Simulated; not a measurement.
# Collinear magnetic orders of SrMn2As2

Aim: find out whether SrMn2As2 carries moments, and which collinear order costs least.

Method: PBEsol; plane-wave spin-polarised DFT, collinear, default PAW files, self-consistent single point.

**Measured values to reproduce.**

“Collinear antiferromagnetism in trigonal SrMn2As2 revealed by single-crystal neutron diffraction” (2016, arxiv:1605.02004) reports for SrMn2As2, trigonal, corrugated honeycomb Mn layers, by single-crystal neutron diffraction (Sn-flux-grown single crystal, equal domain populations assumed, 5 K): moment (ordered moment per Mn, in the ab plane) 3.6 ± 0.2 μB [depends on averaging over magnetic domains with moments taken along high-symmetry …].

## 1. Starting point

Symmetry: P-3m1, No. 164, trigonal system. Conventional cell: a = 4.076 Å, b = 4.076 Å, c = 7.351 Å, α = 90.00°, β = 90.00°, γ = 120.00°. Nearest to Sr lie 6 As at 3.14 Å. Nearest to Mn lie 4 As at 2.43 to 2.48 Å. As has 4 Mn at 2.43 to 2.48 Å and 3 Sr at 3.14 Å nearest. Farther neighbours are not listed.

Coordinates:

```cif
data_structure
_symmetry_space_group_name_H-M 'P 1'
_symmetry_Int_Tables_number 1
_cell_length_a 4.0763
_cell_length_b 4.0763
_cell_length_c 7.3515
_cell_angle_alpha 90.000
_cell_angle_beta 90.000
_cell_angle_gamma 120.000
_cell_volume 105.79
loop_
_atom_site_label
_atom_site_type_symbol
_atom_site_fract_x
_atom_site_fract_y
_atom_site_fract_z
_atom_site_occupancy
Sr1 Sr 0.00000 0.00000 0.00000 1
Mn2 Mn 0.66667 0.33333 0.38768 1
Mn3 Mn 0.33333 0.66667 0.61232 1
As4 As 0.66667 0.33333 0.71796 1
As5 As 0.33333 0.66667 0.28204 1
```

## 2. Order 1, typed as ferro ++

A self-consistent run from these starting moments shows which magnetic state they lead to.

All moments start parallel, the simplest order.

Input file input.yaml:

```yaml
crystal:
  lattice:
    - [4.0763099881, 0.0, 0.0]
    - [-2.0381549941, 3.5301880034, 0.0]
    - [0.0, 0.0, 7.351467]
  atoms:
    - { symbol: Sr, position: [0.0, 0.0, 0.0] }
    - { symbol: Mn, position: [0.66666667, 0.33333333, 0.387683], spin: 3.5 }
    - { symbol: Mn, position: [0.33333333, 0.66666667, 0.612317], spin: 3.5 }
    - { symbol: As, position: [0.66666667, 0.33333333, 0.717957] }
    - { symbol: As, position: [0.33333333, 0.66666667, 0.282043] }
magnetization:
  spin_polarized: true
kpoints:
  mp_grid: { grid: [12, 12, 6] }
hamiltonian:
  xc: pbesol
scf:
  occupations: { method: fermi_dirac, width: 0.1 }
  lower_state_search: "off"
checkpoint:
  write: ground.run
  compress: false
  write_wavefunctions: false
  write_every: 100000
output:
  write_density: true
  write_potential: true
  elf: true
  volumetric_format: npy
```

The run is started by

```bash
> dft run input.yaml --threads 4 --pin off --max-ram 15360MiB --backend cpu --events-out ev --progress --plain --runs-dir out
```

Numbers of over 12 decimals in the logs are rounded to 6 here.

The log of the run:

```text
Engine: dft, aarch64-unknown-linux-gnu
Pseudopotentials: kind: paw
Pseudopotential: Sr, paw, valence charge 10, recommended cutoff 420 eV (normal), Sr.paw
Pseudopotential: Mn, paw, valence charge 15, recommended cutoff 420 eV (normal), Mn.paw
Pseudopotential: As, paw, valence charge 15, recommended cutoff 420 eV (normal), As.paw
Functional definition: PBEsol
  exchange = pbesol_x
  correlation = pbesol_c
Crystal: 5 atoms, lattice volume = 105.789 Å³
Basis set: ecut = 420 eV, 2053 PW (Γ)
Bands: 47, of which v1, the nominal top of the filled ones, is band 35 counted from 1 (34 counted from 0)
Symmetry: 12 space group operations
Space group: P-3m1 (ITA 164), of the structure as read, at distance tolerance 4.7e-5 Å
Magnetic group: BNS 164.85 (UNI 1315), of the structure as read, at distance tolerance 4.7e-5 Å
k-points: 100 of 864
Non-local potential: Sr, projectors of the file, l = 0: 3, l = 1: 2, l = 2: 2
Non-local potential: Mn, projectors of the file, l = 0: 3, l = 1: 2, l = 2: 3, l = 3: 1
Non-local potential: As, projectors of the file, l = 0: 2, l = 1: 2, l = 2: 3, l = 3: 1
PAW form: soft (Blöchl's): semilocal exchange-correlation on the pseudo side does not see the compensation charge
PAW frozen core: Sr, regenerated for the run's functional, and the local potential with it (the file was generated under x = pbe(κ = 0.804, μ = 0.219515), c = pbe(β = 0.066725))
PAW frozen core: Mn, regenerated for the run's functional, and the local potential with it (the file was generated under x = pbe(κ = 0.804, μ = 0.219515), c = pbe(β = 0.066725))
PAW frozen core: As, regenerated for the run's functional, and the local potential with it (the file was generated under x = pbe(κ = 0.804, μ = 0.219515), c = pbe(β = 0.066725))
PAW one-centre angular grid: Sr, 110 points (default); XC on 64 Gauss nodes
PAW one-centre angular grid: Mn, 590 points (default); XC on 64 Gauss nodes
PAW one-centre angular grid: As, 590 points (default); XC on 64 Gauss nodes
Initial density: superposition of atomic densities (chi_scale 0.1, normalization cell, long waves kept (reshape's long-wave potential 0.12 eV rms))
Starting moments: Σ|m| = 7 μB on 2 of 5 sites
Initial wavefunctions: pseudopotential atomic-orbital guess
Functional: x = pbesol(κ = 0.804, μ = 0.123457), c = pbesol(β = 0.046)
SCF iter   1: F=—  HF=-20859.404570 eV  |F-HF|=—  |Δ(HF+E_count)|=         —  Δρ=5.03e-2 (↑3.31e-2 ↓5.03e-2)  dr2=8.08e0  dr2_m=1.99e-1  M=5.755 μB ∫|m|=6.449 μB  β_m=0.30  ethr=3.10e-3  ⟨swp⟩=7.6  Hψ=41606  notcnv=0  defer=16
preconditioner: auto → Kerker (q_TF=auto, 2.547 Å⁻¹)  [metal: Δε(μ)=0.005 eV  Ē_g=9.512 eV  σ=0.100 eV  W_gap=0.01  n_scr=34 (ndim 8)  ℏωp=20.4 eV  f_vac=0.000  D(μ)=5.39/eV (n_scr^D=36)]
spin=Collinear: Kerker preconditioning applied to the charge; magnetization (m = ρ↑ − ρ↓) channel mixes plain (no charge-response kernel on spin).
SCF iter   2: F=—  HF=-20858.437950 eV  |F-HF|=—  |Δ(HF+E_count)|=   9.67e-1  Δρ=2.24e-2 (↑2.24e-2 ↓1.57e-2)  dr2=3.08e0  dr2_m=9.67e-2  M=6.216 μB ∫|m|=6.788 μB  β_m=0.30  ethr=3.10e-3  ⟨swp⟩=3.2  Hψ=17787  notcnv=0  defer=318
SCF iter   3: F=—  HF=-20858.179992 eV  |F-HF|=—  |Δ(HF+E_count)|=   2.58e-1  Δρ=1.55e-2 (↑1.42e-2 ↓1.55e-2)  dr2=1.56e0  dr2_m=7.87e-2  M=6.162 μB ∫|m|=6.751 μB  β_m=0.30  ethr=3.10e-3  ⟨swp⟩=2.1  Hψ=11488  notcnv=0  defer=325
Mixer restart at iter 3: flushing history
spin-set hold released at iteration 3 (the charge has settled, or the pull on large starting moments outlasts its swing): the magnetisation degrees of freedom join the quasi-Newton model from the next iteration; the mixer history was flushed
SCF iter   4: F=—  HF=-20858.036552 eV  |F-HF|=—  |Δ(HF+E_count)|=   1.43e-1  Δρ=1.21e-2 (↑1.19e-2 ↓1.21e-2)  dr2=1.02e0  dr2_m=5.78e-2  M=6.128 μB ∫|m|=6.713 μB  β_m=0.53  ethr=2.22e-3  ⟨swp⟩=2.0  Hψ=9988  notcnv=0  defer=327
SCF iter   5: F=—  HF=-20857.828631 eV  |F-HF|=—  |Δ(HF+E_count)|=   2.08e-1  Δρ=8.25e-3 (↑3.24e-3 ↓8.25e-3)  dr2=1.50e-1  dr2_m=1.00e-2  M=5.925 μB ∫|m|=6.527 μB  β_m=0.54  ethr=1.45e-3  ⟨swp⟩=3.5  Hψ=15249  notcnv=0  defer=329
SCF iter   6: F=—  HF=-20857.807922 eV  |F-HF|=—  |Δ(HF+E_count)|=   2.07e-2  Δρ=4.86e-3 (↑4.86e-3 ↓1.86e-3)  dr2=5.14e-2  dr2_m=4.63e-3  M=5.907 μB ∫|m|=6.484 μB  β_m=0.65  ethr=2.14e-4  ⟨swp⟩=2.3  Hψ=14785  notcnv=0  defer=345
SCF iter   7: F=—  HF=-20857.804652 eV  |F-HF|=—  |Δ(HF+E_count)|=   3.27e-3  Δρ=1.69e-3 (↑8.94e-4 ↓1.69e-3)  dr2=6.52e-3  dr2_m=8.43e-4  M=5.825 μB ∫|m|=6.404 μB  β_m=0.67  ethr=7.34e-5  ⟨swp⟩=1.6  Hψ=10993  notcnv=0  defer=337
SCF iter   8: F=—  HF=-20857.804131 eV  |F-HF|=—  |Δ(HF+E_count)|=   5.21e-4  Δρ=1.13e-3 (↑3.65e-4 ↓1.13e-3)  dr2=3.26e-3  dr2_m=2.36e-4  M=5.792 μB ∫|m|=6.370 μB  β_m=0.72  ethr=9.31e-6  ⟨swp⟩=2.0  Hψ=14043  notcnv=0  defer=336
SCF iter   9: F=—  HF=-20857.803942 eV  |F-HF|=—  |Δ(HF+E_count)|=   1.89e-4  Δρ=3.64e-4 (↑2.23e-4 ↓3.64e-4)  dr2=5.75e-4  dr2_m=9.79e-6  M=5.778 μB ∫|m|=6.352 μB  β_m=0.74  ethr=4.66e-6  ⟨swp⟩=2.0  Hψ=13072  notcnv=0  defer=336
SCF iter  10: F=—  HF=-20857.803922 eV  |F-HF|=—  |Δ(HF+E_count)|=   2.03e-5  Δρ=1.48e-4 (↑1.48e-4 ↓1.06e-4)  dr2=6.06e-5  dr2_m=9.18e-7  M=5.776 μB ∫|m|=6.349 μB  β_m=0.87  ethr=8.22e-7  ⟨swp⟩=2.0  Hψ=10100  notcnv=0  defer=336
SCF iter  11: F=—  HF=-20857.803925 eV  |F-HF|=—  |Δ(HF+E_count)|=   3.46e-6  Δρ=3.03e-5 (↑2.47e-5 ↓3.03e-5)  dr2=4.57e-6  dr2_m=3.05e-8  M=5.774 μB ∫|m|=6.348 μB  β_m=0.93  ethr=8.65e-8  ⟨swp⟩=2.0  Hψ=10464  notcnv=0  defer=336
SCF iter  12: F=—  HF=-20857.803926 eV  |F-HF|=—  |Δ(HF+E_count)|=   1.33e-7  Δρ=8.57e-6 (↑7.58e-6 ↓8.57e-6)  dr2=3.75e-7  dr2_m=2.71e-9  M=5.774 μB ∫|m|=6.348 μB  β_m=0.95  ethr=6.52e-9  ⟨swp⟩=1.9  Hψ=10262  notcnv=0  defer=336
SCF iter  13: F=—  HF=-20857.803926 eV  |F-HF|=—  |Δ(HF+E_count)|=   4.14e-8  Δρ=7.90e-6 (↑7.83e-6 ↓7.90e-6)  dr2=3.45e-7  dr2_m=4.21e-10  M=5.774 μB ∫|m|=6.348 μB  β_m=0.85  ethr=1.43e-10  ⟨swp⟩=10.7  Hψ=35079  notcnv=0
iter 14 met the thresholds in force, and the SCF goes on: an eigenvalue changes by 0.69 meV, over its tolerance of 0.50 meV (output.eigenvalues, Limitations)
SCF iter  14: F=-20857.803926 eV  HF=-20857.803926 eV  |F-HF|=3.01e-8  |Δ(HF+E_count)|=   2.84e-8  Δρ=2.27e-6 (↑1.75e-6 ↓2.27e-6)  dr2=3.53e-8  dr2_m=1.35e-10  M=5.774 μB ∫|m|=6.348 μB  β_m=0.93  ethr=1.43e-10  ⟨swp⟩=1.8  Hψ=21675  notcnv=0
SCF iter  15: F=-20857.803926 eV  HF=-20857.803926 eV  |F-HF|=6.72e-9  |Δ(HF+E_count)|=   2.56e-9  Δρ=1.17e-6 (↑1.17e-6 ↓9.84e-7)  dr2=6.98e-9  dr2_m=1.71e-11  M=5.774 μB ∫|m|=6.348 μB  ethr=5.05e-11  ⟨swp⟩=1.0  Hψ=19260  notcnv=0
SCF 1 converged in 15 iterations: F = -20857.803926 eV  dr2 = 6.98e-9
  greatest PAW one-centre occupation: 1.002 electrons in one spin orbital (limit 2), on the Mn atom at site 2 (counted from 0), in its partial waves of l = 1
SCF converged after 15 iterations
an eigenvalue changed by more than its tolerance at an iteration that met the thresholds in force, so the SCF went on 1 time: the last check found none over its tolerance
Magnetization: 5.7736 μB (37.8868 up, 32.1132 down)
Absolute magnetization: 6.3434 μB (∫|ρ↑−ρ↓|, with the PAW one-centre terms)
Spin contamination: 0.2183 ħ² per cell (⟨S²⟩ above its minimum at these occupations)
Per-site moments (μB) at R_I (Å): [(0.00799955, 1.293822), (2.728576, 1.001549), (2.728576, 1.001549), (-0.088953, 1.001549), (-0.088953, 1.001549)]
Free energy (F): -20857.803926 eV
Harris-Foulkes:  -20857.803926 eV  (|F-HF|=6.72e-9)
Internal energy: -20857.650160 eV  (E = F + TS)
E sigma→0 (E₀):  -20857.727043 eV
Entropy (-TS):   -0.153766 eV (-30.753 meV/atom)
Fermi energy:    10.773244 eV
--- Per-component energies (eV) ---
  E_band       = -1106.717115
  E_kinetic    = 1062.302171
  E_local      = -10019.965606  (includes V_loc(G=0)·N_el)
  E_nonlocal   = -638.638725
  E_hartree    = 4642.246017
  E_xc         = -553.860477
  E_vxc        = -609.109650  (∫ρ·V_xc dr)
  E_paw        = -8777.968171  (= ΣΔE_a)
  E_vpaw       = -185.804994  (= ΣTr[D̂ρ^β])
  E_aug_tail   = -0.000003  (compensation charges beyond the density's cutoff)
  E_ewald      = -6574.171872
  E_core_change = 2.406505  (= ΣΔE_core)
  E_smearing   = -0.153766  (= −TS)
  E_closure    = -0.000000  (closes the sum)
  Σ components = -20857.803926   (vs F -20857.803926, Δ=0.00e0)
--- Band table (eV; the first three rows and the last of 200) ---
  k-point 0 ↑: bands = [... 31 lower, 8.7221, 9.1701, 9.5633, 9.5633, 11.5282, 11.5282, 12.0607, 12.4205, ... 8 higher]
  k-point 1 ↑: bands = [... 31 lower, 8.7363, 9.1660, 9.5515, 9.5515, 11.4125, 11.5736, 11.5736, 12.6475, ... 8 higher]
  k-point 2 ↑: bands = [... 31 lower, 8.7652, 9.1581, 9.5275, 9.5275, 10.8696, 11.7074, 11.7074, 12.3187, ... 8 higher]
  k-point 99 ↓: bands = [... 31 lower, 10.7076, 10.8615, 10.8615, 11.6609, 12.0289, 12.0289, 12.5336, 12.5336, ... 8 higher]
```

It took 21 s on 4 threads of Arm Neoverse V2, shared host; peak memory 0.9 GiB.

Site moment by atom:

```
atom  site moment (μB)
 Sr1              0.01
 Mn2              2.73
 Mn3              2.73
 As4             -0.09
 As5             -0.09
```

The run ends ferromagnetic, with moments up to 2.73 μB.

Spin density in the ac plane at fractional y = 0.333, with atoms of Mn and As within 0.2 Å of it.

Values in e/Å³, 24 rows by 14 columns, each cell a mean:
```
0.0 0.0 0.0 0.0 0.0 0.0 0.0 0.0 0.0 0.0 0.0 0.0 0.0 0.0
0.0 0.0 0.0 0.0 0.0 0.0 0.0 0.0 0.0 0.0 0.0 0.0 0.0 0.0
0.0 0.0 0.0 0.0 0.0 0.0 0.0 0.0 0.0 0.0 0.0 0.0 0.0 0.0
0.0 0.0 0.0 0.0 0.0 0.0 0.0 0.0 0.0 0.0 0.0 0.0 0.0 0.0
0.0 0.0 0.0 0.0 0.0 0.0 0.0 0.0 0.0 0.0 0.0 0.0 0.0 0.0
0.0 0.0 0.0 0.0 0.0 0.0 0.0 0.0 0.0 0.0 0.0 0.0 0.0 0.0
0.0 0.0 0.0 0.0 0.0 0.0 0.0 0.0 0.0 0.0 0.0 0.0 0.0 0.0
0.0 0.0 0.0 0.0 0.0 0.0 0.0 0.0 0.0 0.0 0.0 0.0 0.0 0.0
0.0 0.1 0.1 0.1 0.0 0.0 0.0 0.0 0.0 0.0 0.0 0.0 0.0 0.0
0.0 0.0 0.1 0.1 0.0 0.0 0.0 0.0 0.0 0.0 0.0 0.0 0.0 0.0
0.0 0.0 0.0 0.0 0.0 0.0 0.0 0.0 0.0 0.0 0.0 0.0 0.0 0.0
0.0 0.0 0.0 0.0 0.0 0.0 0.0 0.1 0.1 0.2 0.2 0.1 0.0 0.0
0.0 0.0 0.0 0.0 0.0 0.0 0.1 0.2 0.5 0.9 0.7 0.3 0.1 0.0
0.0 0.0 0.0 0.0 0.0 0.0 0.2 0.5 2.1 3.5 2.5 1.0 0.2 0.1
0.0 0.0 0.0 0.0 0.0 0.0 0.2 0.7 3.0 5.0 3.6 1.4 0.3 0.1
0.0 0.0 0.0 0.0 0.0 0.0 0.1 0.4 1.4 2.4 1.7 0.7 0.2 0.1
0.0 0.0 0.0 0.0 0.0 0.0 0.1 0.2 0.4 0.7 0.5 0.2 0.1 0.0
0.0 0.0 0.0 0.0 0.0 0.0 0.0 0.1 0.1 0.2 0.1 0.1 0.0 0.0
0.0 0.0 0.0 0.0 0.0 0.0 0.0 0.0 0.0 0.1 0.0 0.0 0.0 0.0
0.0 0.0 0.0 0.0 0.0 0.0 0.0 0.0 0.0 0.0 0.0 0.0 0.0 0.0
0.0 0.0 0.0 0.0 0.0 0.0 0.0 0.0 0.0 0.0 0.0 0.0 0.0 0.0
0.0 0.0 0.0 0.0 0.0 0.0 0.0 0.0 0.0 0.0 0.0 0.0 0.0 0.0
0.0 0.0 0.0 0.0 0.0 0.0 0.0 0.0 0.0 0.0 0.0 0.0 0.0 0.0
0.0 0.0 0.0 0.0 0.0 0.0 0.0 0.0 0.0 0.0 0.0 0.0 0.0 0.0
```
Columns run along a (4.1 Å), rows up along c (7.4 Å). Atoms in or near the plane, at fractional coordinates: Mn at (0.67, 0.39), As at (0.67, 0.72).

Valence density in the ac plane at fractional y = 0.333, with atoms of Mn and As within 0.2 Å of it. It is the smooth field of the valence electrons, not physical close to the nuclei.

Ten steps, logarithmic in the rise over the least value, from '0' (0 e/Å³) to '9' (29 e/Å³), each cell a mean:
```
00000000000000
00000000000000
00000000111100
00000011222110
00000012455311
00000124788521
10000124899621
10000124787521
00000112454311
00000011222111
00000011111110
00000011222110
00000012565310
00000024788621
00000125898621
11111124787521
11111112454311
11111001111110
00110000000000
00000000000000
00000000000000
00000000000000
00000000000000
00100000000000
```
Columns run along a (4.1 Å), rows up along c (7.4 Å). Atoms in or near the plane, at fractional coordinates: Mn at (0.67, 0.39), As at (0.67, 0.72).

ELF in the ac plane at fractional y = 0.333, with atoms of Mn and As within 0.2 Å of it. It is the smooth field of the valence electrons, not physical close to the nuclei.

Ten even steps from '0' (0.05) to '9' (0.88), each cell a mean:
```
01220001343200
00110014676520
00000157888753
21002477777875
52124677656777
53225776322577
53224675121477
42113676322566
31012566555666
21001366666664
21011344444443
22112221111122
22222212454311
23443114898511
34554214899621
46665313787512
66666422344213
66666531111124
66666542111235
44444433222234
11111122222221
00000001111100
01110000010000
02321000111000
```
Columns run along a (4.1 Å), rows up along c (7.4 Å). Atoms in or near the plane, at fractional coordinates: Mn at (0.67, 0.39), As at (0.67, 0.72).

## 3. Order 2, typed as antiferro +−

Now an order with opposed moments, at the same cutoff and smearing.

input.yaml, the sections that differ from step 2:

```yaml
crystal:
  lattice:
    - [4.0763099881, 0.0, 0.0]
    - [-2.0381549941, 3.5301880034, 0.0]
    - [0.0, 0.0, 7.351467]
  atoms:
    - { symbol: Sr, position: [0.0, 0.0, 0.0] }
    - { symbol: Mn, position: [0.66666667, 0.33333333, 0.387683], spin: 3.5 }
    - { symbol: Mn, position: [0.33333333, 0.66666667, 0.612317], spin: -3.5 }
    - { symbol: As, position: [0.66666667, 0.33333333, 0.717957] }
    - { symbol: As, position: [0.33333333, 0.66666667, 0.282043] }
# magnetization, kpoints, hamiltonian, scf, checkpoint: as in step 2
# output: removed
```

The log of the run:

```text
[...]
Crystal: 5 atoms, lattice volume = 105.789 Å³
Basis set: ecut = 420 eV, 2053 PW (Γ)
Bands: 47, of which v1, the nominal top of the filled ones, is band 35 counted from 1 (34 counted from 0)
Symmetry: 6 space group operations
[...]
k-points: 100 of 864 (time reversal used)
[...]
Starting moments: Σ|m| = 7 μB on 2 of 5 sites
Starting magnetic order: antiferromagnet; an inversion exchanges its spin sublattices: spin-degenerate at every k-point
[...]
SCF iter   1: F=—  HF=-20859.726652 eV  |F-HF|=—  |Δ(HF+E_count)|=         —  Δρ=3.77e-2 (↑3.77e-2 ↓3.77e-2)  dr2=6.69e0  dr2_m=5.57e-2  M=-0.000 μB ∫|m|=6.855 μB  β_m=0.30  ethr=3.10e-3  ⟨swp⟩=7.2  Hψ=41743  notcnv=0  defer=71
[...]
SCF iter  15: F=-20858.289616 eV  HF=-20858.289616 eV  |F-HF|=2.54e-8  |Δ(HF+E_count)|=   4.32e-9  Δρ=2.45e-6 (↑2.14e-6 ↓2.45e-6)  dr2=3.03e-8  dr2_m=1.12e-10  M=-0.000 μB ∫|m|=7.535 μB  ethr=1.43e-10  ⟨swp⟩=2.0  Hψ=17127  notcnv=0
SCF 1 converged in 15 iterations: F = -20858.289616 eV  dr2 = 3.03e-8
[...]
SCF converged after 15 iterations
Magnetization: -0.0000 μB (35.0000 up, 35.0000 down)
Absolute magnetization: 7.5389 μB (∫|ρ↑−ρ↓|, with the PAW one-centre terms)
[...]
Per-site moments (μB) at R_I (Å): [(-5.869089597366253e-7, 1.293822), (3.262276, 1.001549), (-3.262295, 1.001549), (0.016658, 1.001549), (-0.016653, 1.001549)]
Free energy (F): -20858.289616 eV
[...]
Internal energy: -20858.210851 eV  (E = F + TS)
E sigma→0 (E₀):  -20858.250234 eV
Entropy (-TS):   -0.078765 eV (-15.753 meV/atom)
Fermi energy:    10.975851 eV
[...]
```

Elapsed: 25 s, on 4 threads; peak memory 0.9 GiB; 97 s of CPU time.

Site moment by atom:

```
atom  site moment (μB)
 Sr1              0.00
 Mn2              3.26
 Mn3             -3.26
 As4              0.02
 As5             -0.02
```

The run ends antiferromagnetic, with moments up to 3.26 μB, 97.1 meV an atom below the first run in free energy.

## 4. Start 3: antiferro q=(0,0,1/2) +−−+

Wavevectors q are in fractions of the reciprocal vectors of the first cell as typed.

This order needs a doubled cell of 10 atoms.

input.yaml, the sections that differ from step 3:

```yaml
crystal:
  lattice:
    - [4.0763099881, 0.0, 0.0]
    - [-2.0381549941, 3.5301880034, 0.0]
    - [0.0, 0.0, 14.702934]
  atoms:
    - { symbol: Sr, position: [0.0, 0.0, 0.0] }
    - { symbol: Sr, position: [0.0, 0.0, 0.5] }
    - { symbol: Mn, position: [0.66666667, 0.33333333, 0.1938415], spin: 3.5 }
    - { symbol: Mn, position: [0.66666667, 0.33333333, 0.6938415], spin: -3.5 }
    - { symbol: Mn, position: [0.33333333, 0.66666667, 0.3061585], spin: -3.5 }
    - { symbol: Mn, position: [0.33333333, 0.66666667, 0.8061585], spin: 3.5 }
    - { symbol: As, position: [0.66666667, 0.33333333, 0.3589785] }
    - { symbol: As, position: [0.66666667, 0.33333333, 0.8589785] }
    - { symbol: As, position: [0.33333333, 0.66666667, 0.1410215] }
    - { symbol: As, position: [0.33333333, 0.66666667, 0.6410215] }
kpoints:
  mp_grid: { grid: [12, 12, 3] }
# magnetization, hamiltonian, scf, checkpoint: as in step 3
```

The log of the run:

```text
[...]
Crystal: 10 atoms, lattice volume = 211.577 Å³
Basis set: ecut = 420 eV, 4129 PW (Γ)
Bands: 93, of which v1, the nominal top of the filled ones, is band 70 counted from 1 (69 counted from 0)
Symmetry: 12 space group operations
[...]
k-points: 50 of 432
[...]
Starting moments: Σ|m| = 14 μB on 4 of 10 sites
[...]
Per-site moments (μB) at R_I (Å): [(0.00387098, 1.293822), (-0.00387098, 1.293822), (3.269550, 1.001549), (-3.269550, 1.001549), (-3.269550, 1.001549), (3.269550, 1.001549), (0.015978, 1.001549), (-0.015978, 1.001549), (-0.015978, 1.001549), (0.015978, 1.001549)]
Free energy (F): -41716.541347 eV
[...]
Internal energy: -41716.388248 eV  (E = F + TS)
E sigma→0 (E₀):  -41716.464798 eV
Entropy (-TS):   -0.153099 eV (-15.310 meV/atom)
Fermi energy:    10.941702 eV
[...]
[key lines of the parts left out:]
SCF converged after 13 iterations
Magnetization: 0.0000 μB (70.0000 up, 70.0000 down)
```

Run time: 14 s. Hardware: 4 threads; peak memory 1.5 GiB.

Site moment by atom:

```
atom  site moment (μB)
 Sr1              0.00
 Sr2              0.00
 Mn3              3.27
 Mn4             -3.27
 Mn5             -3.27
 Mn6              3.27
 As7              0.02
 As8             -0.02
 As9             -0.02
As10              0.02
```

The run ends antiferromagnetic, with moments up to 3.27 μB, 93.3 meV an atom below the first run in free energy.

(Continued in part 2 of 2.)

[Logs and program files are shortened in this print: banners, set-up blocks, solver, clock and traceback lines can be left out without a mark of their own.]

[Logs are printed without paths, hosts, clocks, repeated set-up lines and the standing remarks that a program may print on its own settings, such as how far it seeks lower states.]

[Hosts, paths, dates, database ids (printed as entryN), source tags and the programs' standing remarks are cut or masked in the printed files.]

[Where a cell is said to come from a database of computed structures, the database is the Materials Project.]
